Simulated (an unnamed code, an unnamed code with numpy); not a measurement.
Computed results, one entry a study.

```json
{"subject": "CdBr2: band edges, effective masses and transport", "lattice_ang": [[1.9565, 1.1296, 6.1158], [-1.9565, 1.1296, 6.1158], [-0.0, -2.2592, 6.1158]], "atoms": [["Cd", 0.0, 0.0, 0.0], ["Br", 0.2492, 0.2492, 0.2492], ["Br", 0.7508, 0.7508, 0.7508]], "method": "DFT LDA, scalar-relativistic, plane waves, PAW; PAW set soft_1", "program": "unnamed code and the unnamed code with numpy post-processing", "settings_of_one_run": "cutoff 420 eV, 9×9×9 k-mesh, fixed occupations, PAW set soft 1", "cost": "7 runs, 48 s in all on 4 threads of Arm Neoverse V1, shared host (the runs of this entry)", "notes": "The database entry behind the starting cell has ideal inner coordinates that were not refined. Semilocal functionals usually give gaps that are too small, and light masses that are too light along with them. Spin–orbit coupling is left out, which can shift and split bands of the heavier elements. If the crystal is layered, the relaxed spacing and all that follows from it lack the dispersion forces that bind the layers.", "results": {"gap": "2.603 eV, indirect", "valence_band_maximum": "Γ–S0 at 0.51", "conduction_band_minimum": "Γ", "electron_masses_m": "0.23, 0.23, 0.232", "hole_masses_m": "0.437, 1.99, 9.97", "hole_valleys": "6", "seebeck_coefficient_at_300_k_n_type_1e19_cm_minus3_x_y_z": "-132, -132, -132 µV/K", "seebeck_coefficient_at_300_k_p_type_1e19_cm_minus3_x_y_z": "566, 566, 562 µV/K"}}
```

[Launcher and loader lines and one remark on files are left out of these logs.]

[Logs are printed without paths, hosts, clocks, repeated set-up lines and the standing remarks that a program may print on its own settings, such as how far it seeks lower states.]

[Hosts, paths, dates, database ids (printed as entryN), source tags and the programs' standing remarks are cut or masked in the printed files.]
